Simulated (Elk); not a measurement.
# CrCuO2: which magnetic order is lowest

A self-consistent run ends on one state, which hangs on the start. Several orders of CrCuO2 are started in Elk and their energies compared.

Program: Elk 11.2.3 (patched build). Level of theory: PBE with U = 3.50 eV on Cr d and U = 6.00 eV on Cu d; all-electron APW+lo, Dirac cores, scalar-relativistic bands. Results are calculated unless marked as measured.

Report form: the programs' logs are mostly left out.

### Step 1. The starting structure

The structure is trigonal, space group R-3m (No. 166). The conventional cell has a = 2.973 Å, b = 2.973 Å, c = 17.100 Å, α = 90.00°, β = 90.00°, γ = 120.00°. Cr has 6 O at 1.99 Å nearest. Cu has 2 O at 1.85 Å nearest. Nearest to O lie 1 Cu at 1.85 Å and 3 Cr at 1.99 Å. Farther neighbours and most contacts between anions are not listed.

### Step 2. Order 1, typed as ferro ++

Parallel moments need no larger cell; this start tests for a ferromagnetic state only. A Hubbard term is added for the open shell, at a value in common use.

The last three numbers of an atom's line are a seed field in its sphere. It points against the wanted moment and shrinks by the factor reducebf each loop.

elk.in

```
tasks
  0
  33
  73

xctype
  20

rgkmax
  7.0

nempty
  8

swidth
  0.003675

reducebf
  0.6

epsengy
  1e-05

maxscl
  100

lmaxi
  3

spinpol
  .true.

sppath
  './'

avec
  2.80945582948 1.62204007942 10.77143891037
  -2.80945582948 1.62204007942 10.77143891037
  0.00000000000 -3.24408015884 10.77143891037

atoms
  3
  'Cr.in'
  1
  0.5000000000 0.5000000000 0.5000000000   0.000000 0.000000 -0.300000
  'Cu.in'
  1
  0.0000000000 0.0000000000 0.0000000000   0.000000 0.000000 -0.100000
  'O.in'
  2
  0.1079200000 0.1079200000 0.1079200000   0.000000 0.000000 0.000000
  0.8920800000 0.8920800000 0.8920800000   0.000000 0.000000 0.000000

ngridk
  10 10 10

dft+u
  1 1
  1 2 0.128623 0.000000
  2 2 0.220496 0.000000

plot3d
  0 0 0
  1 0 0
  0 1 0
  0 0 1
  30 30 30
```

On the command line:

```bash
$ OMP_NUM_THREADS=16 elk
```

Wall time 5 min (16 threads of Arm Neoverse V2, shared host); peak memory 1.4 GiB.

Spin moment in the muffin-tin sphere by atom:

| atom | spin moment in the muffin-tin sphere (μB) |
| --- | --- |
| Cr1 | 2.87 |
| Cu2 | 0.01 |
| O3 | -0.02 |
| O4 | -0.02 |

Read from the output:

| Quantity | Value |
| --- | --- |
| density of states at the Fermi level | 5.59e-5 states/eV/cell |
| moment between the spheres | 0.1574 μB |
| magnetization | 3.000 μB |
| final state | ferromagnetic |

The moments seeded on 1 Cu atom fell under 0.15 μB.

After 35 cycles the largest moment stands at 2.87 μB.

### Step 3. Order 2, typed as antiferro q=(0,1/2,1/2) +-+-

Reversing part of the moments tests the sign of the couplings between them.

This order needs a doubled cell of 8 atoms. Its mesh is chosen so that both cells sample the same points.

elk.in

```
tasks
  0

xctype
  20

rgkmax
  7.0

nempty
  8

swidth
  0.003675

reducebf
  0.6

epsengy
  1e-05

maxscl
  100

lmaxi
  3

spinpol
  .true.

sppath
  './'

avec
  2.80945582948 1.62204007942 10.77143891037
  -5.61891165896 3.24408015884 21.54287782073
  -2.80945582948 -1.62204007942 21.54287782073

atoms
  3
  'Cr.in'
  2
  0.5000000000 0.0000000000 0.5000000000   0.000000 0.000000 -0.300000
  0.5000000000 0.5000000000 0.5000000000   0.000000 0.000000 0.300000
  'Cu.in'
  2
  0.0000000000 0.0000000000 0.0000000000   0.000000 0.000000 -0.100000
  0.0000000000 0.5000000000 0.0000000000   0.000000 0.000000 0.100000
  'O.in'
  4
  0.1079200000 0.0000000000 0.1079200000   0.000000 0.000000 0.000000
  0.1079200000 0.5000000000 0.1079200000   0.000000 0.000000 0.000000
  0.8920800000 0.0000000000 0.8920800000   0.000000 0.000000 0.000000
  0.8920800000 0.5000000000 0.8920800000   0.000000 0.000000 0.000000

ngridk
  10 5 10

dft+u
  1 1
  1 2 0.128623 0.000000
  2 2 0.220496 0.000000
```

On the command line:

```bash
$ OMP_NUM_THREADS=16 elk
```

Wall time 29 min (16 threads); peak memory 2.4 GiB; 5.8 h of CPU time.

Spin moment in the muffin-tin sphere by atom:

| atom | spin moment in the muffin-tin sphere (μB) |
| --- | --- |
| Cr1 | 2.83 |
| Cr2 | -2.83 |
| Cu3 | 0.01 |
| Cu4 | -0.01 |
| O5 | 0.01 |
| O6 | -0.01 |
| O7 | 0.01 |
| O8 | -0.01 |

This step gave:

- density of states at the Fermi level: 5.11e-5 states/eV/cell
- moment between the spheres: 0 μB
- magnetization: 0 μB
- final state: antiferromagnetic

The moments seeded on 2 Cu atoms fell under 0.15 μB.

It lies 3.63 meV a seeded atom under the first start, and its largest moment is 2.83 μB against 2.87 μB.

### Step 4. Run 3 (no spin polarisation)

A run without seeds gives the energy of the state without moments.

elk.in

```
tasks
  0

xctype
  20

rgkmax
  7.0

nempty
  8

swidth
  0.003675

epsengy
  1e-05

maxscl
  100

lmaxi
  3

sppath
  './'

avec
  2.80945582948 1.62204007942 10.77143891037
  -2.80945582948 1.62204007942 10.77143891037
  0.00000000000 -3.24408015884 10.77143891037

atoms
  3
  'Cr.in'
  1
  0.5000000000 0.5000000000 0.5000000000   0.000000 0.000000 0.000000
  'Cu.in'
  1
  0.0000000000 0.0000000000 0.0000000000   0.000000 0.000000 0.000000
  'O.in'
  2
  0.1079200000 0.1079200000 0.1079200000   0.000000 0.000000 0.000000
  0.8920800000 0.8920800000 0.8920800000   0.000000 0.000000 0.000000

ngridk
  10 10 10

dft+u
  1 1
  1 2 0.128623 0.000000
  2 2 0.220496 0.000000
```

On the command line:

```bash
$ OMP_NUM_THREADS=16 elk
```

The job ended after 60 s (16 threads; peak memory 0.73 GiB).

This step gave:

```
density of states at the Fermi level : 5.120 states/eV/cell
final state                          : non-magnetic (no spin polarisation)
```

It lies 1608 meV a seeded atom over the first start.

### Step 5. Energies of the orders

These are free energies at a smearing of 0.1 eV, so its entropy term is in the differences. They are divided by the number of seeded atoms, so that cells of unlike size compare. Wavevectors q in the names are fractions of the reciprocal vectors of the first run's cell.

Orders:

| start | final state | typed order kept | energy over the lowest (meV a seeded atom) | largest sphere moment (μB) | net moment (μB a primitive cell) | DOS at the Fermi level (states/eV a primitive cell) | mesh matched | CPU time (s) |
| --- | --- | --- | --- | --- | --- | --- | --- | --- |
| ferro ++ | ferromagnetic | no | 3.63 | 2.868 | 3 | 5.59e-5 | yes | 2954 |
| antiferro q=(0,1/2,1/2) +-+- | antiferromagnetic | no | 0 | 2.828 | 0 | 0 | yes | 20784 |
| no spin polarisation | non-magnetic | - | 1612 | 0 | 0 | 5.12 | yes | 825.4 |

### Step 6. Outcome

```
lowest state found                      : antiferromagnetic (typed antiferro q=(0,1/2,1/2) +-+-)
largest site moment                     : 2.83 μB
next state                              : ferromagnetic, 3.63 meV a seeded atom higher
run without spin seeds, over the lowest : 1612 meV a seeded atom
```

What this shows: The lowest state found is antiferromagnetic, reached from the start antiferro q=(0,1/2,1/2) +-+-, with moments up to 2.83 μB. The two lowest states lie so close that the mesh, the functional or spin–orbit coupling could swap them. The divisor counts seeded atoms that end without a moment (2 of 4 in the lowest run); counted by the atoms that keep one, the energies are 2 times larger. Under a U a spinless open shell is left with part-filled orbitals, which the U penalises, so its energy is no clean measure of what the moments gain. This is the lowest of 3 finished starts, no proof of the ground state. With a GGA and lmaxo under 10 this build's totals carry angular errors that reach some ten meV an atom in oxides, so smaller differences are in doubt. A linearisation energy was not found in some loops, which can move the energies.

[Logs and program files are shortened in this print: banners, set-up blocks, solver, clock and traceback lines can be left out without a mark of their own.]

[Logs are printed without paths, hosts, clocks, repeated set-up lines and the standing remarks that a program may print on its own settings, such as how far it seeks lower states.]

[Hosts, paths, dates, database ids (printed as entryN), source tags and the programs' standing remarks are cut or masked in the printed files.]

[Where a cell is said to come from a database of computed structures, the database is the Materials Project.]
